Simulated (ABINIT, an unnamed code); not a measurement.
# NaF (Villiaumite): Bethe-Salpeter spectra with ABINIT, part 2 of 3

How far does the k mesh set the exciton binding of NaF (Villiaumite)?

ABINIT 10.8.3.22 (patched build) and the unnamed code; PBEsol and many-body steps on it, plane waves. Known limits of the many-body steps: not at the basis limit; coarse k mesh; bindings not settled in the k mesh.

So far. Step 5 (Excitons): The lowest state lies at 8.298 eV, 2.188 eV under the direct gap. Step 6 (Triplet (no exchange term)): The lowest triplet lies at 8.242 eV; without spin-orbit coupling triplets are dark, so no spectrum is read.

## Step 7: Beyond Tamm-Dancoff

Level of this step: Bethe-Salpeter equation on PBEsol with a scissors shift, plane waves, norm-conserving pseudopotentials (ABINIT).

File run.abi:

```
acell 3*1.0 Angstrom
rprim 
  -0.000000000000 2.320000000000 2.320000000000
  2.320000000000 -0.000000000000 2.320000000000
  2.320000000000 2.320000000000 -0.000000000000
ntypat 2
znucl 11 9
natom 2
typat 1 2
xred 
  0.000000000000 0.000000000000 0.000000000000
  0.500000000000 0.500000000000 0.500000000000
pp_dirpath "pseudos"
pseudos "Na.upf, F.upf"
ecut 38
ngkpt 4 4 4
nshiftk 1
shiftk 0 0 0
kptopt 1
chksymbreak 0
istwfk *1
occopt 1
irdwfk 1
optdriver 99
bs_calctype 1
mbpt_sciss 4.305 eV
bs_loband 6
nband 10
bs_exchange_term 1
bs_coulomb_term 11
bs_coupling 1
bs_algorithm 1
bs_freq_mesh 0 14 0.1 eV
zcut 0.15 eV
ecuteps 4
ecutwfn 19
inclvkb 2
irdscr 1
indata_prefix "in"
outdata_prefix "out"
tmpdata_prefix "tmp"
```

Run with:

```sh
> abinit run.abi > log
```

Numbers of over 12 decimals in the logs are rounded to 6 here.

The program printed:

```text
.Version 10.8.3.22 of ABINIT. v10.8.2 released Aug 2026.

 Symmetries : space group Fm -3 m (#225); Bravais cF (face-center cubic)
[... echo of the input left out ...]
== DATASET  1 ==================================================================
-   mpi_nproc: 1, omp_nthreads: -1 (-1 if OMP is not activated)

--- !DatasetInfo
iteration_state: {dtset: 1, }
dimensions: {natom: 2, nkpt: 8, mband: 10, nsppol: 1, nspinor: 1, nspden: 1, mpw: 692, }
cutoff_energies: {ecut:  19.0, pawecutdg:  -1.0, }
electrons: {nelect:   1.60000000E+01, charge:   0.00000000E+00, occopt:   1.00000000E+00, tsmear:   1.00000000E-02, }

 Exciton: Calculation of dielectric properties by solving the Bethe-Salpeter equation
 in frequency domain and reciprocal space on a transitions basis set.
 Based on a program developed by L. Reining, V. Olevano, F. Sottile,
 S. Albrecht, and G. Onida. Incorporated in ABINIT by M. Giantomassi.

.Using double precision arithmetic ; gwpc =  8

[... cell and pseudopotentials left out ...]
--------------------------------------------------------------------------------

 ==== K-mesh for the wavefunctions ====
 Number of points in the irreducible wedge :     8
[... list of points left out ...]
 Together with 48 symmetry operations and time-reversal symmetry
 yields    64 points in the full Brillouin Zone.

 ==== Q-mesh for the screening function ====
 Number of points in the irreducible wedge :     8
[... list of points left out ...]
 Together with 48 symmetry operations and time-reversal symmetry
 yields    64 points in the full Brillouin Zone.

 vcoul_init : cutoff-mode = AUXILIARY_FUNCTION
 q-points for optical limit:   1
     1)      0.000010    0.000020    0.000030
 setmesh: FFT mesh size selected  =    18x   18x   18
[...]
q = (  0.000000  0.000000  0.805706) [r.l.u.]
 q = (  0.000000  0.697761  0.697761) [r.l.u.]
 q = (  0.697761  0.000000  0.697761) [r.l.u.]
 q = (  0.697761  0.697761  0.000000) [r.l.u.]
 Number of electrons calculated from density =   15.9567; Expected =   16.0000
 average of density, n =  0.094679
 r_s =    1.3611
 omega_plasma =   29.6812 [eV]

. Writing resonant excitonic Hamiltonian on file out_BSR; file size=   0.00 [Gb].
. Writing coupling excitonic Hamiltonian on file out_BSC; file size=   0.00 [Gb].
. Direct diagonalization of the full excitonic Hamiltonian, Matrix size= 768
. Using LAPACK sequential version to solve FHv = ev with H positive definite.
 First excitonic eigenvalue:    8.30 [eV].
 Last  excitonic eigenvalue:   21.35 [eV].

 GW  direct gap      10.49  0.00 [eV]
 EXC direct gap       8.30  0.00 [eV]
 EXC binding energy   2.19  0.00 [eV]

 Excitonic eigenvalues up to the GW energy gap [eV]
385 (  8.30  0.00)
386 (  8.30  0.00)
387 (  8.30  0.00)
[...]
394 ( 10.39  0.00)
395 ( 10.40  0.00)

 Macroscopic dielectric function:
 omega [eV] <KS_RPA_nlf>  <GW_RPA_nlf>  <BSE>
   0.0000   1.5079   0.0000   1.3581   0.0000   1.4765  -0.0000
   0.1000   1.5080   0.0002   1.3581   0.0001   1.4765   0.0001
   0.2000   1.5081   0.0003   1.3582   0.0001   1.4766   0.0003
[...]
0.8000   1.5114   0.0013   1.3592   0.0004   1.4793   0.0011
   0.9000   1.5123   0.0015   1.3595   0.0005   1.4801   0.0012

 Writing KS-RPA macroscopic dielectric function without local fields to file: out_RPA_NLF_MDF
 Writing GW-RPA macroscopic dielectric function without local fields to file: out_GW_NLF_MDF
 Writing EXC Macroscopic dielectric function to file: out_EXC_MDF

== END DATASET(S) ==============================================================
================================================================================

 -outvars: echo values of variables after computation  --------
           etotal      0.0000000000E+00
            nband          10
             nkpt           8
          spgroup         225
 [... the other variables as echoed above ...]

 Calculation completed.
```

On 1 MPI rank of Arm Neoverse N1, shared host.

Numbers from this step:

```yaml
direct_gap_of_the_transition_levels: 10.49 eV
transitions_in_the_window: 384
lowest_state: 8.3 eV
binding_of_the_lowest_state_below_the_direct_gap: 2.186 eV
coulomb_term_of_one_mesh_cell: 1.931 eV
```

The binding is 1.1 times the screened Coulomb term of one mesh cell (1.93 eV), so it is not shown settled.

The lowest state lies at 8.300 eV, 2.186 eV under the direct gap.

The ε₂ has structure finer than the step of the table below, so its rows give means over 0.5 eV, whole bins alone (the curve runs from 0 to 13.9 eV). Peaks (eV: height): BSE 8.30: 4.21, 9.80: 3.65, 12.60: 2.16; no electron-hole interaction 10.50: 0.949, 12.50: 2.64, 13.10: 1.73; Kohn-Sham, no shift 6.20: 0.942, 8.20: 2.60, 8.80: 1.74, 10.80: 1.90, 11.70: 2.22, 13.60: 2.32.

Mean over the three Cartesian directions of q; broadening 0.15 eV; transition window only. Limits: finite bands, cutoff and mesh; coarse k mesh; exciton not shown settled in the k mesh. The ε₂ by photon energy; means over each step:

| photon energy (eV) | BSE | no electron-hole interaction | Kohn-Sham, no shift |
| --- | --- | --- | --- |
| 0.5 | 6.7e-4 | 2.8e-4 | 8.2e-4 |
| 1.0 | 0.00135 | 5.2e-4 | 0.00166 |
| 1.5 | 0.00209 | 7.7e-4 | 0.0026 |
| 2.0 | 0.00291 | 0.00106 | 0.00364 |
| 2.5 | 0.00382 | 0.00136 | 0.00492 |
| 3.0 | 0.00494 | 0.00167 | 0.00651 |
| 3.5 | 0.00630 | 0.00204 | 0.00865 |
| 4.0 | 0.00800 | 0.00244 | 0.0118 |
| 4.5 | 0.0103 | 0.0029 | 0.0170 |
| 5.0 | 0.0134 | 0.00342 | 0.0279 |
| 5.5 | 0.0181 | 0.00404 | 0.0672 |
| 6.0 | 0.0257 | 0.00481 | 0.474 |
| 6.5 | 0.0396 | 0.00575 | 0.294 |
| 7.0 | 0.0710 | 0.00697 | 0.100 |
| 7.5 | 0.178 | 0.00862 | 0.196 |
| 8.0 | 1.29 | 0.0109 | 1.40 |
| 8.5 | 1.97 | 0.0146 | 1.15 |
| 9.0 | 0.364 | 0.0212 | 0.958 |
| 9.5 | 1.23 | 0.0375 | 0.243 |
| 10.0 | 1.66 | 0.129 | 0.282 |
| 10.5 | 0.230 | 0.590 | 1.22 |
| 11.0 | 0.144 | 0.141 | 1.21 |
| 11.5 | 0.306 | 0.113 | 1.39 |
| 12.0 | 0.248 | 0.383 | 1.17 |
| 12.5 | 1.26 | 1.71 | 0.359 |
| 13.0 | 0.694 | 1.17 | 0.538 |
| 13.5 | 0.589 | 0.495 | 1.87 |

## Step 8: RPA with local fields (no direct term)

Changes to run.abi since step 7:

```diff
@@ -29,6 +29,6 @@
 bs_exchange_term 1
-bs_coulomb_term 11
-bs_coupling 1
-bs_algorithm 1
-bs_freq_mesh 0 14 0.1 eV
+bs_coulomb_term 0
+bs_coupling 0
+bs_algorithm 2
+bs_freq_mesh 0 16 0.1 eV
 zcut 0.15 eV
@@ -38,2 +38,4 @@
 irdscr 1
+bs_haydock_niter 300
+bs_haydock_tol -0.02 0
 indata_prefix "in"
```

Run with:

```sh
> abinit run.abi > log
```

The program printed:

```text
.Version 10.8.3.22 of ABINIT. v10.8.2 released Aug 2026.

 Symmetries : space group Fm -3 m (#225); Bravais cF (face-center cubic)
[... echo of the input left out ...]
== DATASET  1 ==================================================================
-   mpi_nproc: 1, omp_nthreads: -1 (-1 if OMP is not activated)

--- !DatasetInfo
iteration_state: {dtset: 1, }
dimensions: {natom: 2, nkpt: 8, mband: 10, nsppol: 1, nspinor: 1, nspden: 1, mpw: 692, }
cutoff_energies: {ecut:  19.0, pawecutdg:  -1.0, }
[...]
0.1000   1.5080   0.0002   1.3581   0.0001   1.3545   0.0000
   0.2000   1.5081   0.0003   1.3582   0.0001   1.3546   0.0001
[...]
0.8000   1.5114   0.0013   1.3592   0.0004   1.3556   0.0004
   0.9000   1.5123   0.0015   1.3595   0.0005   1.3558   0.0004

== END DATASET(S) ==============================================================
================================================================================

 -outvars: echo values of variables after computation  --------
           etotal      0.0000000000E+00
            nband          10
             nkpt           8
          spgroup         225
 [... the other variables as echoed above ...]

 Calculation completed.
```

This step gave:

```
direct gap of the transition levels : 10.49 eV
transitions in the window           : 384
```

The ε₂ has structure finer than the step of the table below, so its rows give means over 0.5 eV, whole bins alone (the curve runs from 0 to 15.9 eV). Peaks (eV: height): BSE 10.50: 0.906, 12.50: 2.47, 13.10: 1.62, 15.20: 1.96; no electron-hole interaction 10.50: 0.949, 12.50: 2.64, 13.10: 1.73, 15.10: 1.88; Kohn-Sham, no shift 8.20: 2.60, 8.80: 1.74, 10.80: 1.90, 11.70: 2.22, 13.60: 2.32, 14.30: 1.35, 15.10: 1.53.

Mean over the three Cartesian directions of q; broadening 0.15 eV; transition window only. Limits: finite bands, cutoff and mesh; coarse k mesh. The ε₂ by photon energy; means over each step:

| photon energy (eV) | BSE | no electron-hole interaction | Kohn-Sham, no shift |
| --- | --- | --- | --- |
| 0.5 | 2.2e-4 | 2.8e-4 | 8.2e-4 |
| 1.0 | 4.8e-4 | 5.2e-4 | 0.00166 |
| 1.5 | 7.8e-4 | 7.7e-4 | 0.0026 |
| 2.0 | 0.00102 | 0.00106 | 0.00364 |
| 2.5 | 0.00132 | 0.00136 | 0.00492 |
| 3.0 | 0.00164 | 0.00167 | 0.00651 |
| 3.5 | 0.00196 | 0.00204 | 0.00865 |
| 4.0 | 0.00236 | 0.00244 | 0.0118 |
| 4.5 | 0.00280 | 0.0029 | 0.0170 |
| 5.0 | 0.00330 | 0.00342 | 0.0279 |
| 5.5 | 0.00391 | 0.00404 | 0.0672 |
| 6.0 | 0.00464 | 0.00481 | 0.474 |
| 6.5 | 0.00553 | 0.00575 | 0.294 |
| 7.0 | 0.00670 | 0.00697 | 0.100 |
| 7.5 | 0.00825 | 0.00862 | 0.196 |
| 8.0 | 0.0104 | 0.0109 | 1.40 |
| 8.5 | 0.0139 | 0.0146 | 1.15 |
| 9.0 | 0.0201 | 0.0212 | 0.958 |
| 9.5 | 0.0353 | 0.0375 | 0.243 |
| 10.0 | 0.119 | 0.129 | 0.282 |
| 10.5 | 0.560 | 0.590 | 1.22 |
| 11.0 | 0.135 | 0.141 | 1.21 |
| 11.5 | 0.103 | 0.113 | 1.39 |
| 12.0 | 0.317 | 0.383 | 1.17 |
| 12.5 | 1.56 | 1.71 | 0.359 |
| 13.0 | 1.14 | 1.17 | 0.538 |
| 13.5 | 0.557 | 0.495 | 1.87 |
| 14.0 | 0.216 | 0.215 | 1.06 |
| 14.5 | 0.478 | 0.555 | 0.791 |
| 15.0 | 1.45 | 1.54 | 1.15 |
| 15.5 | 0.866 | 0.844 | 0.378 |

## Step 9: Dielectric constant by perturbation theory

This step: unnamed code; DFT, PBEsol, linear response to an electric field, plane waves, PAW.

The response to a uniform field gives ε∞, a yardstick for the screening that GW builds on its mesh.

File input.yaml:

```yaml
crystal:
  lattice:
    - [0.0, 2.32, 2.32]
    - [2.32, 0.0, 2.32]
    - [2.32, 2.32, 0.0]
  atoms:
    - { symbol: Na, position: [0.0, 0.0, 0.0] }
    - { symbol: F, position: [0.5, 0.5, 0.5] }
kpoints:
  mp_grid: { grid: [8, 8, 8] }
hamiltonian:
  xc: pbesol
scf:
  occupations: { method: fixed }
dielectric: {}
```

Run with:

```sh
> dft run input.yaml --threads 1 --pin off --max-ram 1382MiB --backend cpu --events-out ev --progress --plain --runs-dir out
```

The program printed:

```text
Engine: dft, aarch64-unknown-linux-gnu
Pseudopotentials: kind: paw
Pseudopotential: Na, paw, valence charge 9, recommended cutoff 420 eV (normal), Na.paw
Pseudopotential: F, paw, valence charge 7, recommended cutoff 420 eV (normal), F.paw
Functional definition: PBEsol
  exchange = pbesol_x
  correlation = pbesol_c
Crystal: 2 atoms, lattice volume = 24.974 Å³
[...]
Born effective charges Z* (e; rows j = field, columns β = displacement):
    site 0:
         1.01315    0.00000   -0.00000
        -0.00000    1.01315   -0.00000
        -0.00000   -0.00000    1.01315
    site 1:
        -1.01315   -0.00000    0.00000
         0.00000   -1.01315    0.00000
         0.00000    0.00000   -1.01315
  Z* charge neutrality: 4.016e-5 e pre-enforcement
  k-mesh period / interband length: 26.2 Å / 0.88 Å = 29.84 at k = (0.0000, 0.0000, 0.0000), direct gap 6.162 eV — 14 or more, which is no proof of convergence
[key lines of the parts left out:]
SCF converged after 8 iterations
Free energy (F): -2278.921976 eV
Fermi energy:    0.898232 eV
```

Elapsed: 8.5 s, on 1 thread; peak memory 0.29 GiB.

The field response gives a mean ε∞ of 1.89, which the model screening below takes as its input.

## Step 10: Model screening

This step: ABINIT 10.8.3.22 (patched build); Bethe-Salpeter equation on PBEsol with a scissors shift, plane waves, norm-conserving pseudopotentials.

Changes to run.abi since step 8:

```diff
@@ -29,3 +29,3 @@
 bs_exchange_term 1
-bs_coulomb_term 0
+bs_coulomb_term 21
 bs_coupling 0
@@ -37,3 +37,4 @@
 inclvkb 2
-irdscr 1
+mdf_epsinf 1.89
+irdden 1
 bs_haydock_niter 300
```

Run with:

```sh
> abinit run.abi > log
```

The program printed:

```text
.Version 10.8.3.22 of ABINIT. v10.8.2 released Aug 2026.

 Symmetries : space group Fm -3 m (#225); Bravais cF (face-center cubic)
[... echo of the input left out ...]
== DATASET  1 ==================================================================
-   mpi_nproc: 1, omp_nthreads: -1 (-1 if OMP is not activated)

--- !DatasetInfo
iteration_state: {dtset: 1, }
dimensions: {natom: 2, nkpt: 8, mband: 10, nsppol: 1, nspinor: 1, nspden: 1, mpw: 692, }
cutoff_energies: {ecut:  19.0, pawecutdg:  -1.0, }
[...]
0.1000   1.5080   0.0002   1.3581   0.0001   1.4702   0.0001
   0.2000   1.5081   0.0003   1.3582   0.0001   1.4704   0.0003
[...]
0.8000   1.5114   0.0013   1.3592   0.0004   1.4729   0.0010
   0.9000   1.5123   0.0015   1.3595   0.0005   1.4736   0.0011

== END DATASET(S) ==============================================================
================================================================================

 -outvars: echo values of variables after computation  --------
           etotal      0.0000000000E+00
            nband          10
             nkpt           8
          spgroup         225
 [... the other variables as echoed above ...]

 Calculation completed.
```

Numbers from this step:

| Property | Result |
| --- | --- |
| direct gap of the transition levels | 10.49 eV |
| transitions in the window | 384 |
| Coulomb term of one mesh cell | 1.847 eV |

The ε₂ has structure finer than the step of the table below, so its rows give means over 0.5 eV, whole bins alone (the curve runs from 0 to 15.9 eV). Peaks (eV: height): BSE 8.40: 3.93, 9.90: 3.82, 12.70: 2.20, 14.10: 1.14, 15.80: 1.65; no electron-hole interaction 10.50: 0.949, 12.50: 2.64, 13.10: 1.73, 15.10: 1.88; Kohn-Sham, no shift 8.20: 2.60, 8.80: 1.74, 10.80: 1.90, 11.70: 2.22, 13.60: 2.32, 14.30: 1.35, 15.10: 1.53.

Mean over the three Cartesian directions of q; broadening 0.15 eV; transition window only. Limits: finite bands, cutoff and mesh; coarse k mesh; exciton not shown settled in the k mesh. ε₂ against photon energy; means over each step:

| photon energy (eV) | BSE | no electron-hole interaction | Kohn-Sham, no shift |
| --- | --- | --- | --- |
| 0.5 | 6.4e-4 | 2.8e-4 | 8.2e-4 |
| 1.0 | 0.00129 | 5.2e-4 | 0.00166 |
| 1.5 | 0.00198 | 7.7e-4 | 0.0026 |
| 2.0 | 0.00275 | 0.00106 | 0.00364 |
| 2.5 | 0.00362 | 0.00136 | 0.00492 |
| 3.0 | 0.00465 | 0.00167 | 0.00651 |
| 3.5 | 0.00592 | 0.00204 | 0.00865 |
| 4.0 | 0.00747 | 0.00244 | 0.0118 |
| 4.5 | 0.00954 | 0.0029 | 0.0170 |
| 5.0 | 0.0124 | 0.00342 | 0.0279 |
| 5.5 | 0.0165 | 0.00404 | 0.0672 |
| 6.0 | 0.0230 | 0.00481 | 0.474 |
| 6.5 | 0.0345 | 0.00575 | 0.294 |
| 7.0 | 0.0589 | 0.00697 | 0.100 |
| 7.5 | 0.132 | 0.00862 | 0.196 |
| 8.0 | 0.690 | 0.0109 | 1.40 |
| 8.5 | 2.32 | 0.0146 | 1.15 |
| 9.0 | 0.417 | 0.0212 | 0.958 |
| 9.5 | 0.770 | 0.0375 | 0.243 |
| 10.0 | 2.20 | 0.129 | 0.282 |
| 10.5 | 0.322 | 0.590 | 1.22 |
| 11.0 | 0.148 | 0.141 | 1.21 |
| 11.5 | 0.293 | 0.113 | 1.39 |
| 12.0 | 0.221 | 0.383 | 1.17 |
| 12.5 | 1.02 | 1.71 | 0.359 |
| 13.0 | 0.917 | 1.17 | 0.538 |
| 13.5 | 0.497 | 0.495 | 1.87 |
| 14.0 | 0.919 | 0.215 | 1.06 |
| 14.5 | 0.661 | 0.555 | 0.791 |
| 15.0 | 0.649 | 1.54 | 1.15 |
| 15.5 | 1.25 | 0.844 | 0.378 |

## Step 11: Empty states on the mesh, 6×6×6 mesh, 22 bands

This step: DFT, PBEsol, plane waves, norm-conserving pseudopotentials.

File run.abi:

```
acell 3*1.0 Angstrom
rprim 
  -0.000000000000 2.320000000000 2.320000000000
  2.320000000000 -0.000000000000 2.320000000000
  2.320000000000 2.320000000000 -0.000000000000
ntypat 2
znucl 11 9
natom 2
typat 1 2
xred 
  0.000000000000 0.000000000000 0.000000000000
  0.500000000000 0.500000000000 0.500000000000
pp_dirpath "pseudos"
pseudos "Na.upf, F.upf"
ecut 38
ngkpt 6 6 6
nshiftk 1
shiftk 0.11 0.21 0.31
kptopt 3
chksymbreak 0
iscf -2
irdden 1
istwfk *1
nband 22
nbdbuf 4
tolwfr 1e-09
nstep 60
prtvol 0
indata_prefix "in"
outdata_prefix "out"
tmpdata_prefix "tmp"
```

Run with:

```sh
> abinit run.abi > log
```

The program printed:

```text
.Version 10.8.3.22 of ABINIT. v10.8.2 released Aug 2026.

 Symmetries : space group Fm -3 m (#225); Bravais cF (face-center cubic)
[... echo of the input left out ...]
== DATASET  1 ==================================================================
-   mpi_nproc: 1, omp_nthreads: -1 (-1 if OMP is not activated)

--- !DatasetInfo
iteration_state: {dtset: 1, }
dimensions: {natom: 2, nkpt: 216, mband: 22, nsppol: 1, nspinor: 1, nspden: 1, mpw: 1901, }
cutoff_energies: {ecut:  38.0, pawecutdg:  -1.0, }
[...]
-1.77368   -0.75423   -0.74657   -0.74655   -0.74430   -0.05601   -0.05479   -0.05474
   0.17525    0.62698    0.64046    0.64119    0.75236    0.81954    0.82681    0.92579
   0.92681    0.92964    1.17718    1.18154    1.18451    1.37897
 prteigrs : prtvol=0 or 1, do not print more k-points.

== END DATASET(S) ==============================================================
================================================================================

 -outvars: echo values of variables after computation  --------
            nband          22
             nkpt         216
          spgroup         225
 [... the other variables as echoed above ...]

 Calculation completed.
```

Hardware: 1 MPI rank.

Numbers from this step:

| Quantity | Value |
| --- | --- |
| gap | 6.258 eV |
| k of the valence top | 0.0183, 0.035, 0.0517 |
| k of the conduction bottom | 0.0183, 0.035, 0.0517 |
| least direct gap | 6.258 eV |
| k points computed | 216 |
| lowest point of the top converged band, above the valence top | 26.79 eV |

On this mesh the gap is 6.258 eV.

(Continued in part 3 of 3.)

[Paths, hosts, dates, memory and timing lines, banners, echoed tables and standing remarks are left out of the program output.]

[Logs are printed without paths, hosts, clocks, repeated set-up lines and the standing remarks that a program may print on its own settings, such as how far it seeks lower states.]

[Runs of the session that timed out or met a known fault of the program may be left out.]

[Hosts, paths, dates, database ids (printed as entryN), source tags and the programs' standing remarks are cut or masked in the printed files.]

[G0W0 gaps are taken among the corrected bands and points alone; a level outside them can change the order at an edge.]

[Where the unnamed code stands beside ABINIT at settings called matched, ABINIT's density can come from a denser mesh and the files from another edition; pairs whose starting gaps differed by over 0.03 eV were left out, so agreement reads better than it is.]
